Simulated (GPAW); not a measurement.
# Nb on a Mo site in Si2Mo: the Nb L₃ absorption edge

What would an atomic-resolution core-loss or X-ray measurement see at and around this defect? System: Nb on a Mo site in Si2Mo.

Method: X-ray absorption from dipole matrix elements to empty bands, plane-wave PAW PBE, in GPAW 26.7.0.

The database entry behind the starting cell is an old determination (1927), so it need not match the best structure at ambient conditions.

### Step 1. Set-up

The cell holds 15 atoms: 1 Nb, 4 Mo and 10 Si. Cell: a = 6.407 Å, b = 6.407 Å, c = 6.407 Å, α = 67.9°, β = 104.3°, γ = 67.9°. It derives from Si2Mo. Nb on a Mo site, neutral, in a 15-site supercell of Si2Mo.

### Step 2. Relaxation

Bond lengths around the absorber set the edge shape, so the atoms are relaxed before any spectrum.

Input file relax.py:

```python
import numpy as np
from ase import Atoms
from ase.parallel import parprint, paropen
from gpaw import GPAW, PW, FermiDirac, Mixer, MixerDif, setup_paths
from ase.optimize import BFGS

atoms = Atoms('NbMo4Si10',
    cell=[[1.6, 4.8, -3.9305],
     [4.8, -1.6, -3.9305],
     [-1.6, -4.8, -3.9305]],
    scaled_positions=[[0.9983983, 0.0067664, 0.9945839],
     [0.2, 0.4, 0.4],
     [0.5974601, 0.1990372, 0.2049988],
     [0.3998597, 0.8019073, 0.7969858],
     [0.8, 0.6, 0.6],
     [0.3333706, 0.0017638, 0.3274078],
     [0.5246857, 0.398179, 0.726714],
     [0.935428, 0.1968265, 0.5373345],
     [0.7377984, 0.7951343, 0.136224],
     [0.1299451, 0.6013061, 0.9274956],
     [0.669538, 0.000858, 0.6645658],
     [0.8596394, 0.4034501, 0.0613169],
     [0.2668355, 0.1961633, 0.8676602],
     [0.0664269, 0.8013449, 0.467686],
     [0.463834, 0.5992711, 0.2668876]],
    magmoms=[0.5, 0.0, 0.0, 0.0, 0.0, 0.0, 0.0, 0.0, 0.0, 0.0, 0.0, 0.0, 0.0, 0.0, 0.0],
    pbc=True)
atoms.calc = GPAW(legacy_gpaw=True, mode=PW(400, force_complex_dtype=True), xc='PBE', setups={},
    kpts={'size': (3, 3, 3), 'gamma': True}, occupations=FermiDirac(0.08),
    charge=0, mixer=MixerDif(0.05, 8, 50), maxiter=150,
    convergence={'density': 0.0001, 'eigenstates': 1e-6}, txt='relax.txt')
steps = []
opt = BFGS(atoms, logfile='-')
opt.attach(lambda: steps.append([atoms.get_potential_energy(), float(np.linalg.norm(atoms.get_forces(), axis=1).max())]))
done = opt.run(fmax=0.06, steps=35)
out = dict(done=bool(done), steps=steps, frac=atoms.get_scaled_positions().tolist())
import json
with paropen('out.json', 'w') as f:
    json.dump(out, f)
```

Launch:

```bash
OMP_NUM_THREADS=1 mpirun -n 4 gpaw python relax.py
```

Numbers of over 12 decimals in the logs are rounded to 6 here.

Output:

```text
Input parameters:
  convergence: {density: 0.0001,
                eigenstates: 1e-06}
  kpts: {gamma: True,
         size: (3, 3, 3)}
  maxiter: 150
  mixer: {backend: pulay,
          beta: 0.05,
          method: difference,
          nmaxold: 8,
          weight: 50}
  mode: {ecut: 400.0,
         force_complex_dtype: True,
         name: pw}
  occupations: {fixmagmom: False,
                name: fermi-dirac,
[...]
Forces in eV/Ang:
[...]
13 Si   -0.02759    0.00862    0.02285
 14 Si   -0.00891   -0.00461   -0.00508
Step     Time          Energy          fmax
BFGS:    0 03:54:22     -116.149919        1.023943
BFGS:    1 03:55:08     -116.203334        0.662619
BFGS:    2 03:56:02     -116.263120        0.249834
BFGS:    3 03:56:40     -116.267332        0.246360
BFGS:    4 03:57:21     -116.272473        0.075572
BFGS:    5 03:57:50     -116.273246        0.056138
[key lines of the parts left out:]
Converged after 6 iterations.
Dipole moment: (-0.085814, -0.041433, -0.004283) |e|*Ang
Free energy:   -116.273246
Fermi level: 11.76672
```

Elapsed: 5.4 min, on 4 MPI ranks of Arm Neoverse V1, shared host; peak memory 0.49 GiB; 22 min of CPU time.

In 5 steps the energy fell by 123 meV (energies extrapolated to zero smearing) and the largest force to 0.056 eV/Å. Atom 7 (Si; the text counts from 1, the script from 0) is among those that moved most, by 0.06 Å.

### Step 3. The field without a hole

A plain self-consistent run shows whether there is a gap and which moments survive; both decide the set-up of the core-hole run.

Input file scf.py:

```python
import numpy as np
from ase import Atoms
from ase.parallel import parprint, paropen
from gpaw import GPAW, PW, FermiDirac, Mixer, MixerDif, setup_paths
from gpaw.test import gen
setup_paths.insert(0, '.')
gen('Nb', name='nch2p', xcname='PBE', corehole=(2, 1, 0), write_xml=True)
from gpaw.mpi import world
world.barrier()

atoms = Atoms('NbMo4Si10',
    cell=[[1.6, 4.8, -3.9305],
     [4.8, -1.6, -3.9305],
     [-1.6, -4.8, -3.9305]],
    scaled_positions=[[0.9989065, 0.0000485, 0.9986123],
     [0.19892, 0.3997723, 0.3988757],
     [0.5986419, 0.2006481, 0.1981345],
     [0.3988458, 0.7998891, 0.7987978],
     [0.7989763, 0.600092, 0.5985078],
     [0.3344371, 0.0007849, 0.3339351],
     [0.5306152, 0.4019548, 0.7325176],
     [0.933185, 0.2022623, 0.5306971],
     [0.7332494, 0.7976121, 0.135058],
     [0.1347035, 0.597972, 0.9328229],
     [0.6636164, 0.9998594, 0.6630839],
     [0.8623466, 0.4027733, 0.0640563],
     [0.2658216, 0.2005395, 0.8634886],
     [0.0644882, 0.7996805, 0.4661988],
     [0.4665723, 0.5981497, 0.2651273]],
    magmoms=[0.5, 0.0, 0.0, 0.0, 0.0, 0.0, 0.0, 0.0, 0.0, 0.0, 0.0, 0.0, 0.0, 0.0, 0.0],
    pbc=True)
atoms.calc = calc = GPAW(legacy_gpaw=True, mode=PW(400, force_complex_dtype=True), xc='PBE', setups={0: 'nch2p'},
    kpts={'size': (3, 4, 3), 'gamma': True}, occupations=FermiDirac(0.05),
    charge=0, mixer=MixerDif(0.05, 8, 50), maxiter=150,
    convergence={'density': 0.0001, 'eigenstates': 1e-6}, txt='scf.txt')
energy = atoms.get_potential_energy() + calc.get_reference_energy()
ef = calc.get_fermi_level()
out = dict(energy=energy, fermi=ef, forces=atoms.get_forces().tolist(), magmoms=atoms.get_magnetic_moments().tolist())
parprint(f'all-electron energy {energy:.4f} eV, Fermi level {ef:.4f} eV')
ev = np.array([[calc.get_eigenvalues(k, s) for k in range(len(calc.get_ibz_k_points()))] for s in range(calc.get_number_of_spins())])
out['homo'], out['lumo'], out['counts'] = ev[ev < ef].max(), ev[ev > ef].min(), sorted(set((ev < ef).sum((0, 2)).tolist()))
out['filled'] = (ev[:, 0] < ef).sum(1).tolist()
import json
with paropen('out.json', 'w') as f:
    json.dump(out, f)
```

Launch:

```bash
OMP_NUM_THREADS=1 mpirun -n 4 gpaw python scf.py
```

Output:

```text
Input parameters:
  convergence: {density: 0.0001,
                eigenstates: 1e-06}
  kpts: {gamma: True,
         size: (3, 4, 3)}
  maxiter: 150
  mixer: {backend: pulay,
          beta: 0.05,
          method: difference,
          nmaxold: 8,
          weight: 50}
  mode: {ecut: 400.0,
         force_complex_dtype: True,
         name: pw}
  occupations: {fixmagmom: False,
                name: fermi-dirac,
                width: 0.05}
  setups: {0: nch2p}
  xc: PBE

Initialize ...

[... PAW data sets ...]

Reference energy: -623305.881890  # eV

Spin-polarized calculation.
Initial magnetic moment: 0.500000

[... convergence settings ...]
Symmetries present (total): 1
  [... symmetry matrices ...]

36 k-points: 3 x 4 x 3 Monkhorst-Pack grid + [0.000000,1/8,0.000000]
19 k-points in the irreducible part of the Brillouin zone
       k-points in crystal coordinates                weights
   0:     0.00000000    0.00000000    0.00000000          1/36
   1:     0.00000000    0.00000000    0.33333333          2/36
   2:     0.00000000    0.25000000   -0.33333333          2/36
   3:     0.00000000    0.25000000    0.00000000          2/36
   4:     0.00000000    0.25000000    0.33333333          2/36
   5:     0.00000000    0.50000000    0.00000000          1/36
   6:     0.00000000    0.50000000    0.33333333          2/36
   7:     0.33333333   -0.25000000   -0.33333333          2/36
   8:     0.33333333   -0.25000000    0.00000000          2/36
   9:     0.33333333   -0.25000000    0.33333333          2/36
          ...
  18:     0.33333333    0.50000000    0.33333333          2/36

Wave functions: Plane wave expansion
  Cutoff energy: 400.000 eV
  Number of coefficients (min, max): 3641, 3705
  Pulay-stress correction: 0.000000 eV/Ang^3 (de/decut=0.000000)
  Using FFTW library
  Wavefunction extrapolation:
    Improved wavefunction reuse through dual PAW basis

Occupation numbers: Fermi-Dirac:
  width: 0.0500  # eV

Eigensolver
   Davidson(niter=2)

Densities:
  Coarse grid: 30*30*30 grid
  Fine grid: 60*60*60 grid
  Total Charge: 0.000000

Density mixing:
  Method: difference
  Backend: pulay
  Linear mixing parameter: 0.05
  old densities: 8
  Width of damping distribution: 1.1
  Damping of long wavelength oscillations: 50

[... Hamiltonian set-up ...]
Number of atoms: 15
Number of atomic orbitals: 105
Number of bands in calculation: 70
Number of valence electrons: 109
Bands to converge: occupied

... initialized

Initializing position-dependent things.

Density initialized from atomic densities
Creating initial wave functions:
  70 bands from LCAO basis set

          Si   Mo
                    Si
             Mo
               Si Si   Si

        Si   Si Si
          Nb      Mo
           Si
                Mo   Si

Atomic positions and initial magnetic moments

Positions:
   0 Nb     0.000704    0.001335   -7.851438    ( 0.0000,  0.0000,  0.5000)
   1 Mo     1.598978   -1.599423   -3.920941    ( 0.0000,  0.0000,  0.0000)
   2 Mo     1.603923    1.601399   -3.920377    ( 0.0000,  0.0000,  0.0000)
   3 Mo     3.199544   -3.199592   -7.851302    ( 0.0000,  0.0000,  0.0000)
   4 Mo     3.201191    0.002102   -7.851473    ( 0.0000,  0.0000,  0.0000)
   5 Si     0.004571    0.001154   -2.630122    ( 0.0000,  0.0000,  0.0000)
   6 Si     1.606339   -1.612259   -6.544627    ( 0.0000,  0.0000,  0.0000)
[...]
12 Si     0.006322   -3.189665   -5.226974    ( 0.0000,  0.0000,  0.0000)
  13 Si     3.195729   -3.207700   -5.229009    ( 0.0000,  0.0000,  0.0000)
  14 Si     3.193431    0.009896   -5.226973    ( 0.0000,  0.0000,  0.0000)

Unit cell:
           periodic     x           y           z      points  spacing
  1. axis:    yes    1.600000    4.800000   -3.930500    30     0.1764
  2. axis:    yes    4.800000   -1.600000   -3.930500    30     0.1687
[...]
iter:  16  -116.259234c  -4.06  -2.99    -0.0000
iter:  17  -116.259331c  -4.23  -3.44    -0.0000
iter:  18  -116.259198c  -5.83  -3.58    -0.0000
iter:  19  -116.259294c  -4.75  -3.85    -0.0000
iter:  20  -116.259177c  -5.12  -3.56    -0.0000
iter:  21  -116.259176c  -6.38c -4.37c   -0.0000

Converged after 21 iterations.

Dipole moment: (-0.084640, -0.039877, -0.004110) |e|*Ang

Total magnetic moment: (0.000000, 0.000000, -0.000000)
Local magnetic moments:
   0 Nb ( 0.000000,  0.000000,  0.000000)
   1 Mo ( 0.000000,  0.000000, -0.000000)
   2 Mo ( 0.000000,  0.000000, -0.000000)
   3 Mo ( 0.000000,  0.000000, -0.000000)
   4 Mo ( 0.000000,  0.000000, -0.000000)
   5 Si ( 0.000000,  0.000000, -0.000000)
   6 Si ( 0.000000,  0.000000,  0.000000)
   7 Si ( 0.000000,  0.000000,  0.000000)
   8 Si ( 0.000000,  0.000000,  0.000000)
   9 Si ( 0.000000,  0.000000, -0.000000)
  10 Si ( 0.000000,  0.000000,  0.000000)
  11 Si ( 0.000000,  0.000000,  0.000000)
  12 Si ( 0.000000,  0.000000,  0.000000)
  13 Si ( 0.000000,  0.000000,  0.000000)
  14 Si ( 0.000000,  0.000000,  0.000000)

Energy contributions relative to reference atoms: (reference = -623305.881890)

Kinetic:        +36.724874
Potential:      -36.154739
External:        +0.000000
XC:            -115.612826
Entropy (-ST):   -0.033875
Local:           -1.199548
SIC:             +0.000000
--------------------------
Free energy:   -116.276114
Extrapolated:  -116.259176

Spin contamination: 0.000002 electrons
Showing only first 2 kpts
                      Up                     Down
 Kpt  Band  Eigenvalues  Occupancy  Eigenvalues  Occupancy
  0    52     11.21265    0.99999     11.21265    0.99999
  0    53     11.21537    0.99999     11.21537    0.99999
  0    54     12.69601    0.00000     12.69601    0.00000
  0    55     13.26879    0.00000     13.26879    0.00000

  1    52     11.06491    1.00000     11.06491    1.00000
  1    53     11.64281    0.95087     11.64281    0.95087
  1    54     11.73902    0.73862     11.73902    0.73862
  1    55     12.73696    0.00000     12.73696    0.00000

Fermi level: 11.79096

No gap
No difference between direct/indirect transitions

Forces in eV/Ang:
  0 Nb    0.00404   -0.01632   -0.00413
  1 Mo    0.04604   -0.02029   -0.00666
  2 Mo   -0.04869   -0.01120   -0.02004
  3 Mo    0.02076    0.01783   -0.00750
  4 Mo   -0.00695    0.00382   -0.02472
  5 Si   -0.03725   -0.00122    0.08737
  6 Si    0.00244    0.03963    0.02540
[...]
12 Si    0.03903   -0.01303   -0.03915
 13 Si   -0.01645    0.00199   -0.01100
 14 Si    0.00865   -0.01453   -0.03148
Scalar-relativistic atomic PBE calculation for Nb (Niobium, Z=41)
Core hole in 2p state (2p occupation: 6.0)
750 radial gridpoints.
|------------------------------------------------|
|------------------------------------------------|
[... the atom generator's iteration count ...]

Energy contributions:
-------------------------
Kinetic:    +3929.710290
XC:          -118.649589
Potential:  -7629.541273
-------------------------
Total:      -3818.480572

state      eigenvalue         ekin         rmax
-----------------------------------------------
1s^2.0 :  -690.704812   876.892364        0.024
2s^2.0 :   -96.633612   176.724018        0.133
2p^6.0 :   -86.330963   170.354638        0.106
3s^2.0 :   -16.123256    46.044070        0.396
3p^6.0 :   -12.747139    42.512436        0.389
3d^10.0:    -7.213861    37.188900        0.335
4s^2.0 :    -2.144713     9.939300        1.032
4p^6.0 :    -1.268790     7.908118        1.124
4d^4.0 :    -0.111746     3.237647        1.496
5s^1.0 :    -0.146255     1.020047        3.083
5p^0.0 :    -0.040845     0.445713        4.243
-----------------------------------------------
(units: Bohr and Hartree)

Generating PAW setup
Kinetic energy of the core from tauc = 3920.195634
Cutoffs:
rc(s)=2.500
rc(p)=2.500
rc(d)=2.350
rc(vbar)=2.410
rc(comp)=2.400
rc(nct)=2.500

Kinetic energy of the core states: 3848.412348
Charge: 0.0
Core electrons: 28.0
Valence electrons: 13.0
Pseudo-core charge: 0.000675
Shape function alpha=1.736
Pseudo-electron charge 7.230056
state    eigenvalue         norm
--------------------------------
4s(2) :    -2.144713     0.452493
5s(1) :    -0.146255     0.979945
4p(6) :    -1.268790     0.377432
5p(0) :    -0.040845     0.983016
4d(4) :    -0.111746     0.769965
*d    :     0.888254
--------------------------------

Diagonalizing with gridspacing h=0.050

state   all-electron     PAW
-------------------------------
4s:      -2.144713    -2.145172
4p:      -1.268790    -1.269725
4d:      -0.111746    -0.112168
*f:                    0.062598
-------------------------------
all-electron energy -623422.1411 eV, Fermi level 11.7910 eV
```

It took 2.1 min on 4 MPI ranks; peak memory 0.45 GiB.

The mesh shows no gap, so the system is treated as a metal and the core electron is put at the Fermi level (neutral cell).

### Step 4. Cell without a hole, the energy reference

The photon energy needs a difference of total energies, so the cell and mesh of the coming hole run are first run without a hole.

scf.py: that of step 3 with these lines changed.

```diff
@@ -32,3 +32,3 @@
 atoms.calc = calc = GPAW(legacy_gpaw=True, mode=PW(400, force_complex_dtype=True), xc='PBE', setups={0: 'nch2p'},
-    kpts={'size': (3, 4, 3), 'gamma': True}, occupations=FermiDirac(0.05),
+    kpts={'size': (3, 3, 3), 'gamma': True}, occupations=FermiDirac(0.1),
     charge=0, mixer=MixerDif(0.05, 8, 50), maxiter=150,
```

Output:

```text
Input parameters:
  convergence: {density: 0.0001,
                eigenstates: 1e-06}
  kpts: {gamma: True,
         size: (3, 3, 3)}
  maxiter: 150
  mixer: {backend: pulay,
          beta: 0.05,
          method: difference,
          nmaxold: 8,
          weight: 50}
  mode: {ecut: 400.0,
         force_complex_dtype: True,
         name: pw}
  occupations: {fixmagmom: False,
                name: fermi-dirac,
[...]
5s(1) :    -0.146255     0.979945
4p(6) :    -1.268790     0.377432
5p(0) :    -0.040845     0.983016
4d(4) :    -0.111746     0.769965
*d    :     0.888254
--------------------------------

Diagonalizing with gridspacing h=0.050

state   all-electron     PAW
-------------------------------
4s:      -2.144713    -2.145172
4p:      -1.268790    -1.269725
4d:      -0.111746    -0.112168
*f:                    0.062598
-------------------------------
all-electron energy -623422.1085 eV, Fermi level 11.7798 eV
[key lines of the parts left out:]
Converged after 22 iterations.
Dipole moment: (-0.084570, -0.039795, -0.004101) |e|*Ang
Free energy:   -116.299379
Fermi level: 11.77980
```

The job ended after 1.8 min (4 MPI ranks; peak memory 0.44 GiB; 7.3 min of CPU time).

Reference energy: -623422.108 eV with the cores included.

(Part 1 of 3 ends here.)

[Banner, clock and machine lines of the logs are left out without a mark of their own.]

[Logs are printed without paths, hosts, clocks, repeated set-up lines and the standing remarks that a program may print on its own settings, such as how far it seeks lower states.]

[Hosts, paths, dates, database ids (printed as entryN), source tags and the programs' standing remarks are cut or masked in the printed files.]

[Lists of maxima count a maximum above −3 eV only where it reaches 4 % of the highest in the window and stands out from its surroundings by 2 % of it (1.5 % where it reaches 55 %); shoulders and weaker maxima are passed over, and of the rest the first, up to two pre-edge ones and the few strongest are named.]
